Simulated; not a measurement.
**Charge state 0 of Te_C in SiC (F-43m)**

Wanted: the geometry of Te_C at charge 0 in SiC (F-43m), and the states that it brings. We take a cell of 54 host atoms with 1 C taken out and 1 Te put in.

Main program and level: unnamed code; plane-wave PAW DFT, r2SCAN; relaxation and single points of a defect supercell.

## (1) Set-up

The cell holds 54 atoms: 27 Si, 26 C and 1 Te. Its edges and angles: a = 9.242 Å, b = 9.242 Å, c = 9.242 Å, α = 60.0°, β = 60.0°, γ = 60.0°. It derives from SiC (space group F-43m). Nearest the centre at fractional (0.417, 0.417, 0.417): Te28 at 0.00 Å, Si29 at 1.89 Å, Si33 at 1.89 Å, Si45 at 1.89 Å, Si27 at 1.89 Å, C46 at 3.08 Å, C34 at 3.08 Å, C16 at 3.08 Å.

Structure file:

```xyz
54
Lattice="0.0000 6.5349 6.5349 6.5349 0.0000 6.5349 6.5349 6.5349 0.0000" Properties=species:S:1:pos:R:3 pbc="T T T"
Si    0.0000    0.0000    0.0000
C     1.0891    1.0891    1.0891
Si    2.1783    2.1783    0.0000
C     3.2674    3.2674    1.0891
Si    4.3566    4.3566    0.0000
C     5.4457    5.4457    1.0891
Si    2.1783    0.0000    2.1783
C     3.2674    1.0891    3.2674
Si    4.3566    2.1783    2.1783
C     5.4457    3.2674    3.2674
Si    6.5349    4.3566    2.1783
C     7.6240    5.4457    3.2674
Si    4.3566    0.0000    4.3566
C     5.4457    1.0891    5.4457
Si    6.5349    2.1783    4.3566
C     7.6240    3.2674    5.4457
Si    8.7132    4.3566    4.3566
C     9.8023    5.4457    5.4457
Si    0.0000    2.1783    2.1783
C     1.0891    3.2674    3.2674
Si    2.1783    4.3566    2.1783
C     3.2674    5.4457    3.2674
Si    4.3566    6.5349    2.1783
C     5.4457    7.6240    3.2674
Si    2.1783    2.1783    4.3566
C     3.2674    3.2674    5.4457
Si    4.3566    4.3566    4.3566
Te    5.4457    5.4457    5.4457
Si    6.5349    6.5349    4.3566
C     7.6240    7.6240    5.4457
Si    4.3566    2.1783    6.5349
C     5.4457    3.2674    7.6240
Si    6.5349    4.3566    6.5349
C     7.6240    5.4457    7.6240
Si    8.7132    6.5349    6.5349
C     9.8023    7.6240    7.6240
Si    0.0000    4.3566    4.3566
C     1.0891    5.4457    5.4457
Si    2.1783    6.5349    4.3566
C     3.2674    7.6240    5.4457
Si    4.3566    8.7132    4.3566
C     5.4457    9.8023    5.4457
Si    2.1783    4.3566    6.5349
C     3.2674    5.4457    7.6240
Si    4.3566    6.5349    6.5349
C     5.4457    7.6240    7.6240
Si    6.5349    8.7132    6.5349
C     7.6240    9.8023    7.6240
Si    4.3566    4.3566    8.7132
C     5.4457    5.4457    9.8023
Si    6.5349    6.5349    8.7132
C     7.6240    7.6240    9.8023
Si    8.7132    8.7132    8.7132
C     9.8023    9.8023    9.8023
```

The host's dielectric constants go in as inputs: 7.06 for the electrons alone, 10.43 with the ions, computed on the host (DFPT, PBEsol, on the r2SCAN cell), and a cell off the functional's own equilibrium shifts the ionic part.

The cell's shortest repeat is 9.2 Å.

## (2) Geometry, r2SCAN

Random displacements of about 0.05 Å break the site symmetry at the start, so that the relaxation can reach a distorted minimum if there is one. Forces are taken on a 2×2×2 shifted mesh.

File q0.relax/input.yaml:

```yaml
crystal:
  lattice:
    - [0.0, 2.17829624, 2.17829624]
    - [2.17829624, 0.0, 2.17829624]
    - [2.17829624, 2.17829624, 0.0]
  atoms:
    - { symbol: Si, position: [0.0, 0.0, 0.0] }
    - { symbol: C, position: [0.25, 0.25, 0.25] }
  supercell: [3, 3, 3]
  defects: [{ substitution: { at: 27, symbol: Te } }]
basis:
  ecutwfc: 500
  xc_grid: 2
hamiltonian:
  xc: r2scan
  pseudopotentials: { kind: paw, paw: { folder: soft_1 } }
kpoints:
  mp_grid: { grid: [2, 2, 2], shift: [0.5, 0.5, 0.5] }
scf:
  occupations: { method: fixed }
  max_iter: 100
output:
  forces: true
  charged_corrections: { epsilon: 7.06, static_epsilon: 10.43 }
relax:
  f_tol: 0.02
  max_steps: 80
  random_displacement: { amplitude: 0.05, seed: 2010 }
checkpoint:
  write: "../q0.relax.run"
  compress: false
  write_wavefunctions: true
  write_every: 100000
```

Command:

```sh
$ dft run input.yaml --threads 4 --pin off --max-ram 7536MiB --backend cpu --events-out ev --progress --plain --runs-dir out
```

Numbers of over 12 decimals in the logs are rounded to 6 here.

The program printed:

```text
[... repeated set-up lines and file paths are left out, and long positions are rounded to six places ...]
Engine: dft, aarch64-unknown-linux-gnu
Pseudopotentials: kind: paw
Pseudopotential: Si, paw, valence charge 4, recommended cutoff 500 eV (meta_gga), soft_1/Si.paw
Pseudopotential: C, paw, valence charge 4, recommended cutoff 500 eV (meta_gga), soft_1/C.paw
Pseudopotential: Te, paw, valence charge 16, recommended cutoff 500 eV (meta_gga), soft_1/Te.paw
Functional definition: r2SCAN
  parameter k0 = 0.174
  parameter k1 = 0.065
  parameter a1 = 4.9479
  exchange = r2scan_x(k0 = k0, k1 = k1, a1 = a1)
  correlation = r2scan_c
Crystal: 54 atoms, lattice volume = 558.142 Å³
Basis set: ecut = 500 eV, 14163 PW (Γ), exchange–correlation on 144×144×144 points (8 copies of the dense FFT grid, shifted against one another)
Bands: 168, of which v1, the nominal top of the filled ones, is band 114 counted from 1 (113 counted from 0)
Symmetry: 1 space group operations
k-points: 4 of 8 (time reversal used)
Non-local potential: Si, projectors of the file, l = 0: 2, l = 1: 2, l = 2: 1
Non-local potential: C, projectors of the file, l = 0: 2, l = 1: 2, l = 2: 1
Non-local potential: Te, projectors of the file, l = 0: 2, l = 1: 2, l = 2: 2, l = 3: 1
PAW form: soft (Blöchl's): semilocal exchange-correlation on the pseudo side does not see the compensation charge
PAW frozen core: Si, regenerated for the run's functional (the file was generated under x = pbe(κ = 0.804, μ = 0.219515), c = pbe(β = 0.066725))
PAW frozen core: C, regenerated for the run's functional (the file was generated under x = pbe(κ = 0.804, μ = 0.219515), c = pbe(β = 0.066725))
PAW frozen core: Te, regenerated for the run's functional (the file was generated under x = pbe(κ = 0.804, μ = 0.219515), c = pbe(β = 0.066725))
PAW one-centre angular grid: Si, 302 points (default); XC on 160 Gauss nodes
PAW one-centre angular grid: C, 302 points (default); XC on 219 of its mesh's 2255 points in the sphere
PAW one-centre angular grid: Te, 590 points (default); XC on 160 Gauss nodes
Initial density: superposition of atomic densities (chi_scale 0.1, normalization cell, long waves kept (reshape's long-wave potential 0.12 eV rms))
Initial wavefunctions: pseudopotential atomic-orbital guess
Functional: x = r2scan, c = r2scan; τ floored in thin density (d = 2e-4 eV/Å³)
SCF iter   1: F=—  HF=-30808.406036 eV  |F-HF|=—  |Δ(HF+E_count)|=         —  Δρ=1.30e-1  dr2=1.17e2  dr2_τ=1.35e1  ethr=3.10e-3  ⟨swp⟩=5.8  Hψ=2332  notcnv=0  defer=206
preconditioner: auto → Resta (q_TF=auto, 2.350 Å⁻¹)  ε∞=3.9  [insulator: Δε(μ)=0.196 eV  Ē_g=13.598 eV  n_scr=112 (ndim 8)  ℏωp=23.2 eV  f_vac=0.000  ε∞_Penn≈3.9]
SCF iter   2: F=—  HF=-30780.131265 eV  |F-HF|=—  |Δ(HF+E_count)|=    2.83e1  Δρ=4.91e-2  dr2=1.24e1  dr2_τ=1.34e0  ethr=3.10e-3  ⟨swp⟩=4.0  Hψ=1481  notcnv=0  defer=204
SCF iter   3: F=—  HF=-30780.739343 eV  |F-HF|=—  |Δ(HF+E_count)|=   6.08e-1  Δρ=1.83e-2  dr2=1.24e0  dr2_τ=4.32e-2  ethr=3.10e-3  ⟨swp⟩=2.0  Hψ=1034  notcnv=0  defer=204
SCF iter   4: F=—  HF=-30780.995501 eV  |F-HF|=—  |Δ(HF+E_count)|=   2.56e-1  Δρ=1.84e-3  dr2=1.79e-2  dr2_τ=1.49e-3  ethr=5.45e-4  ⟨swp⟩=3.0  Hψ=926  notcnv=0  defer=208
SCF iter   5: F=—  HF=-30780.997704 eV  |F-HF|=—  |Δ(HF+E_count)|=   2.20e-3  Δρ=5.02e-4  dr2=1.32e-3  dr2_τ=8.71e-5  ethr=7.86e-6  ⟨swp⟩=3.5  Hψ=957  notcnv=0  defer=208
SCF iter   6: F=—  HF=-30780.997802 eV  |F-HF|=—  |Δ(HF+E_count)|=   9.82e-5  Δρ=1.14e-4  dr2=8.31e-5  dr2_τ=6.48e-6  ethr=5.81e-7  ⟨swp⟩=2.0  Hψ=1136  notcnv=0  defer=208
SCF iter   7: F=-30780.997808 eV  HF=-30780.997808 eV  |F-HF|=4.27e-7  |Δ(HF+E_count)|=   5.91e-6  Δρ=2.79e-5  dr2=4.29e-6  dr2_τ=3.24e-7  ethr=4.39e-9  ⟨swp⟩=6.0  Hψ=2469  notcnv=0
SCF 1 converged in 7 iterations: F = -30780.997808 eV  dr2 = 4.29e-6
  greatest PAW one-centre occupation: 0.999 electrons in one spin orbital (limit 2), on the Te atom at site 27 (counted from 0), in its partial waves of l = 2
relax step   1: F+E_penalty+E_count = -30780.99780773 eV  Δ(F+E_penalty+E_count) = +0.000e0 eV  max|allowed force component| = 1.711e1 eV/Å  Δτ_max = 0.0000 Å  (7 SCF iters, dr2 threshold 1.00e-5 eV, accepted)
[... the SCF cycles and remarks between the steps are left out from here to the last step ...]
relax step   2: F+E_penalty+E_count = -30794.13276176 eV  Δ(F+E_penalty+E_count) = -1.313e1 eV  max|allowed force component| = 7.163e0 eV/Å  Δτ_max = 0.1949 Å  (5 SCF iters, dr2 threshold 1.00e-4 eV, accepted)
relax step   3: F+E_penalty+E_count = -30800.04824419 eV  Δ(F+E_penalty+E_count) = -5.915e0 eV  max|allowed force component| = 1.923e0 eV/Å  Δτ_max = 0.2000 Å  (6 SCF iters, dr2 threshold 1.00e-4 eV, accepted)
relax step   4: F+E_penalty+E_count = -30800.37442181 eV  Δ(F+E_penalty+E_count) = -3.262e-1 eV  max|allowed force component| = 9.636e-1 eV/Å  Δτ_max = 0.2000 Å  (6 SCF iters, dr2 threshold 1.00e-4 eV, accepted)
relax step   5: F+E_penalty+E_count = -30800.67921210 eV  Δ(F+E_penalty+E_count) = -3.048e-1 eV  max|allowed force component| = 2.247e-1 eV/Å  Δτ_max = 0.0772 Å  (5 SCF iters, dr2 threshold 6.69e-5 eV, accepted)
relax step   6: F+E_penalty+E_count = -30800.69008903 eV  Δ(F+E_penalty+E_count) = -1.088e-2 eV  max|allowed force component| = 4.116e-2 eV/Å  Δτ_max = 0.0140 Å  (5 SCF iters, dr2 threshold 3.15e-6 eV, accepted)
SCF iter   1: F=—  HF=-30800.690706 eV  |F-HF|=—  |Δ(HF+E_count)|=         —  Δρ=1.45e-4  dr2=1.56e-4  dr2_τ=8.38e-5  ethr=6.76e-7  ⟨swp⟩=5.0  Hψ=1331  notcnv=0  defer=208
SCF iter   2: F=—  HF=-30800.690699 eV  |F-HF|=—  |Δ(HF+E_count)|=   6.91e-6  Δρ=7.16e-5  dr2=3.06e-5  dr2_τ=4.18e-7  ethr=6.82e-8  ⟨swp⟩=3.0  Hψ=1097  notcnv=0  defer=208
SCF iter   3: F=—  HF=-30800.690472 eV  |F-HF|=—  |Δ(HF+E_count)|=   2.27e-4  Δρ=1.86e-5  dr2=2.41e-6  dr2_τ=1.06e-7  ethr=1.34e-8  ⟨swp⟩=2.0  Hψ=805  notcnv=0  defer=190
SCF iter   4: F=—  HF=-30800.690473 eV  |F-HF|=—  |Δ(HF+E_count)|=   4.79e-7  Δρ=5.27e-6  dr2=1.35e-7  dr2_τ=5.90e-9  ethr=1.06e-9  ⟨swp⟩=2.0  Hψ=862  notcnv=0  defer=190
SCF iter   5: F=-30800.690473 eV  HF=-30800.690473 eV  |F-HF|=6.88e-10  |Δ(HF+E_count)|=   1.22e-7  Δρ=1.71e-6  dr2=2.34e-8  dr2_τ=9.13e-10  ethr=4.39e-11  ⟨swp⟩=5.0  Hψ=2040  notcnv=0
SCF 7 converged in 5 iterations: F = -30800.690473 eV  dr2 = 2.34e-8
relax step   7: F+E_penalty+E_count = -30800.69047289 eV  Δ(F+E_penalty+E_count) = -3.839e-4 eV  max|allowed force component| = 1.872e-2 eV/Å  Δτ_max = 0.0020 Å  (5 SCF iters, accepted)
NSCF: frozen V_eff on 4 k-points
the band table was solved once a step of the walk had ended and its energy, with any forces and stress, was formed, with the checks that follow a solve (3910 applications of the Hamiltonian). They found nothing against the state; [...]
iter 1 solved again at ethr=1.03e-11 eV; its pass at ethr=3.10e-3 eV (dr2=2.35e-8 eV) is discarded
SCF iter   1: F=—  HF=-30800.690473 eV  |F-HF|=—  |Δ(HF+E_count)|=         —  Δρ=1.71e-6  dr2=2.34e-8  dr2_τ=9.12e-10  ethr=1.03e-11  ⟨swp⟩=1.0  Hψ=1880  notcnv=0
SCF iter   2: F=-30800.690473 eV  HF=-30800.690473 eV  |F-HF|=5.12e-9  |Δ(HF+E_count)|=   4.29e-9  Δρ=1.01e-6  dr2=5.70e-9  dr2_τ=9.26e-11  ethr=1.03e-11  ⟨swp⟩=3.8  Hψ=1540  notcnv=0
SCF 8 converged in 2 iterations: F = -30800.690473 eV  dr2 = 5.70e-9
NSCF: frozen V_eff on 4 k-points
the band table was solved once a step of the walk had ended and its energy, with any forces and stress, was formed, with the checks that follow a solve (2538 applications of the Hamiltonian). They found nothing against the state; [...]
SCF converged after 2 iterations
Free energy (F): -30800.690473 eV
Harris-Foulkes:  -30800.690473 eV  (|F-HF|=5.12e-9)
Internal energy: -30800.690473 eV  (E = F + TS)
E sigma→0 (E₀):  -30800.690473 eV
Fermi energy:    11.985251 eV
--- Per-component energies (eV) ---
  E_band       = 535.186382
  E_kinetic    = 3736.350338
  E_local      = -4221.815095  (includes V_loc(G=0)·N_el)
  E_nonlocal   = 1242.094785
  E_hartree    = 1767.580389
  E_xc         = -2818.490506
  E_vxc        = -3244.814664  (∫ρ·V_xc dr)
  E_paw        = -21338.763397  (= ΣΔE_a)
  E_vpaw       = -664.209528  (= ΣTr[D̂ρ^β])
  E_aug_tail   = 0.000391  (compensation charges beyond the density's cutoff)
  E_vtau       = 152.419501  (kinetic-family band-sum trace: ∫τ·v_τ [+ j·A + Jᵃ·Aᵃ] dr)
  E_ewald      = -9165.224436
  E_core_change = -2.422941  (= ΣΔE_core)
  E_smearing   = -0.000000  (= −TS)
  E_closure    = -0.000000  (closes the sum)
  Σ components = -30800.690473   (vs F -30800.690473, Δ=0.00e0)
--- Forces (eV/Å), atoms counted from 1 ---
  atom   1  Si    -0.00048408     0.00083759    -0.00046832
  atom   2  C     -0.00049241     0.00106482     0.00182530
  [... 9 atoms left out ...]
  atom  12  C     -0.00082016     0.00873267    -0.00134259
  [... 3 atoms left out ...]
  atom  16  C     -0.00152259    -0.00152203     0.00976872
  [... 10 atoms left out ...]
  atom  27  Si    -0.01251810    -0.01643494    -0.01489511
  atom  28  Te     0.01867146     0.00561113     0.00883867
  atom  29  Si    -0.01095782    -0.01405602     0.01608780
  atom  30  C     -0.00288733    -0.00158740    -0.00598163
  [... 2 atoms left out ...]
  atom  33  Si    -0.00962434     0.01698351    -0.01812226
  atom  34  C     -0.00266785    -0.00430110     0.00042128
  [... 10 atoms left out ...]
  atom  45  Si     0.00459482     0.00399251     0.00188004
  atom  46  C      0.00441485    -0.00355937    -0.00322846
  [... 8 atoms left out ...]
  max |Σ_I F_I| component: 2.49e-3 eV/Å
--- Band table (eV) ---
  k-point 0: bands = ["-27.2847", "-27.2842", "-27.2749", "-27.2362", [... 160 left out ...] "18.3799", "18.6386", "18.8781", "18.8786"]
  k-point 1: bands = ["-27.2847", "-27.2842", "-27.2749", "-27.2362", [... 160 left out ...] "18.5809", "18.6494", "18.7067", "18.7299"]
  [... further k-points left out ...]
--- Relaxed structure (7 steps of the walk, 7 accepted, 0 SCFs on fresh bases) ---
  F+E_penalty+E_count = -30800.69047289 eV   max|allowed force component| = 1.872e-2 eV/Å
  atoms:
    - { symbol: Si, position: [-0.000506, 0.000637, -4.416449406234916e-6] }
    - { symbol: C, position: [0.082802, 0.083965, 0.083331] }
    [... 9 atoms left out ...]
    - { symbol: C, position: [0.076617, 0.418478, 0.754621] }
    [... 3 atoms left out ...]
    - { symbol: C, position: [0.076625, 0.755257, 0.417840] }
    [... 10 atoms left out ...]
    - { symbol: Si, position: [0.311067, 0.312176, 0.311552] }
    - { symbol: Te, position: [0.414630, 0.416012, 0.415413] }
    - { symbol: Si, position: [0.313889, 0.315000, 0.724472] }
    - { symbol: C, position: [0.417417, 0.418562, 0.754679] }
    [... 2 atoms left out ...]
    - { symbol: Si, position: [0.313910, 0.725088, 0.314355] }
    - { symbol: C, position: [0.417406, 0.755310, 0.417927] }
    [... 10 atoms left out ...]
    - { symbol: Si, position: [0.723525, 0.315150, 0.314508] }
    - { symbol: C, position: [0.754203, 0.418499, 0.417864] }
    [... 8 atoms left out ...]
```

The job ended after 2.4 min (4 threads of Arm Neoverse V2, shared host; peak memory 2.8 GiB).

Relaxation path:

| step | energy less that of the first step (eV) | largest force component (eV/Å) |
| --- | --- | --- |
| 1 | 0.0000 | 17.1147 |
| 2 | -13.1350 | 7.1630 |
| 3 | -19.0504 | 1.9227 |
| 4 | -19.3766 | 0.9636 |
| 5 | -19.6814 | 0.2247 |
| 6 | -19.6923 | 0.0412 |
| 7 | -19.6927 | 0.0187 |

The atoms that moved most (Å, from the sites as typed, ahead of the random displacement, the mean shift of all atoms taken out):

| atom | dx | dy | dz | length |
| --- | --- | --- | --- | --- |
| Si27 | -0.286 | -0.285 | -0.286 | 0.495 |
| Si29 | 0.253 | 0.253 | -0.249 | 0.436 |
| Si33 | 0.253 | -0.249 | 0.253 | 0.436 |
| Si45 | -0.247 | 0.251 | 0.251 | 0.432 |
| C22 | -0.039 | 0.025 | -0.039 | 0.061 |
| C10 | 0.025 | -0.039 | -0.039 | 0.061 |
| C26 | -0.039 | -0.039 | 0.025 | 0.061 |
| C30 | 0.038 | 0.038 | 0.016 | 0.056 |

The largest force component ends at 0.0187 eV/Å, within the tolerance of 0.02 eV/Å. The energy fell by 19.69 eV, counted from the randomly displaced start.

Neighbours of Te28 at the end:

| atom | distance (Å) |
| --- | --- |
| Si45 | 2.331 |
| Si29 | 2.332 |
| Si33 | 2.332 |
| Si27 | 2.349 |
| C10 | 3.109 |
| C22 | 3.110 |
| C26 | 3.110 |
| C12 | 3.129 |
| C16 | 3.130 |
| C24 | 3.130 |
| C32 | 3.131 |
| C40 | 3.132 |
| C44 | 3.132 |
| C30 | 3.160 |
| C34 | 3.160 |
| C46 | 3.161 |

[end of part 1 of 2]

[Logs are printed without paths, hosts, clocks, repeated set-up lines and the standing remarks that a program may print on its own settings, such as how far it seeks lower states.]

[Hosts, paths, dates, database ids (printed as entryN), source tags and the programs' standing remarks are cut or masked in the printed files.]

[A defect's name tells the site on which it was built; relaxed atoms can leave that site.]

[For some hosts the program warned that the k-mesh of the response run may be too coarse for force constants and the static dielectric constant; such warnings are not shown here.]
